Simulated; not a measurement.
## InP (F-43m): ε0 against k divisions along a1, fitted and tested on a withheld row

The database entry behind the starting cell differs from later determinations by our own check (0.1 to 0.3 % short, probably kX units), so it need not match the best structure at ambient conditions.

System: InP (F-43m), 1 P and 1 In in the cell. Cell as run: a = 4.120, b = 4.120, c = 4.120 Å, angles 60.0, 60.0, 60.0°, 2 atoms. From the study “InP (F-43m): the dielectric response against the k mesh”.

Method: DFT LDA, scalar-relativistic, plane waves, PAW; PAW set soft_1. Settings shared by all rows: cutoff 420 eV. The highest mode without the field stays within 1 cm⁻¹ of its last value from 6 divisions on. The PAW files were made for PBE; the program adapts parts of them to the functional of the run, but their partial waves stay those of PBE, an approximation that was not tested in this session. Only the zone centre was solved, so an instability at another wavevector cannot show here.

One cell throughout; the field response is solved on the k mesh of the run itself.

The table, with one value held back:

```
k divisions along a1      ε0
                   4  12.284
                   6  13.248
                   8       ?
                  10  13.963
                  12  14.091
                  14  14.166
                  16  14.213
                  20  14.267
```

In doubt: the program warns that the response may not be converged on this k-mesh (in some of the runs), which bears on dielectric and field responses.

Q: What ε0 should the row at k divisions along a1 = 8 hold? Fit a suitable law to the other rows.

**Law.** In an insulator the error of a k mesh falls about exponentially with the number of divisions N, so ε0 is a straight line in u = exp(−N/N₀); trying N₀ in steps of 0.1 on the rows given, the residuals are least at N₀ = 3.4. Only rows from 6 divisions up are used. In symbols, ε0 = c0 + c1 u.

**Fit.** Least squares on 6 rows: the means are 0.0469132 for u and 13.9913 for the value; the sums about the means are Sxx = 0.0201208 and Sxy = -0.120245. So c1 = Sxy/Sxx = -5.97617 and c0 = 13.9913 − c1 × 0.0469132 = 14.2717.

```
k divisions along a1  computed      fit  computed − fit
                   6    13.248  13.2483         -0.0003
                  10    13.963  13.9561          0.0069
                  12    14.091  14.0965         -0.0055
                  14    14.166  14.1744         -0.0084
                  16    14.213  14.2177         -0.0047
                  20    14.267  14.2550          0.0120
```

The intercept, 14.272, is this law's estimate for an infinitely dense mesh; one exponential need not hold in the tail.

**Prediction.** At k divisions along a1 = 8 the law predicts 13.7034. The computed value is 13.725, 0.0216 above the prediction (0.2 % of it). The row lies between fitted rows, so this is an interpolation. The miss is 3 times the rms residual of the fit, 0.0072.

Wall times in the study that this comes from, which may hold more runs than are used here (LDA, InP, 2 atoms, cutoff 420 eV), all on 4 threads of AMD EPYC 9B45 (Zen 5), shared host:

| run | k-mesh | wall time |
| --- | --- | --- |
| cell relaxation | 10×10×10 | 1.3 s |
| cell relaxation | 12×12×12 | 0.96 s |
| DFPT phonons | 4×4×4 | 0.87 s |
| DFPT phonons | 6×6×6 | 1.7 s |
| DFPT phonons | 8×8×8 | 3 s |
| DFPT phonons | 10×10×10 | 5.2 s |
| DFPT phonons | 12×12×12 | 8.4 s |
| DFPT phonons | 14×14×14 | 13 s |
| DFPT phonons | 16×16×16 | 18 s |
| DFPT phonons | 20×20×20 | 34 s |

[Logs are printed without paths, hosts, clocks, repeated set-up lines and the standing remarks that a program may print on its own settings, such as how far it seeks lower states.]

[Hosts, paths, dates, database ids (printed as entryN), source tags and the programs' standing remarks are cut or masked in the printed files.]
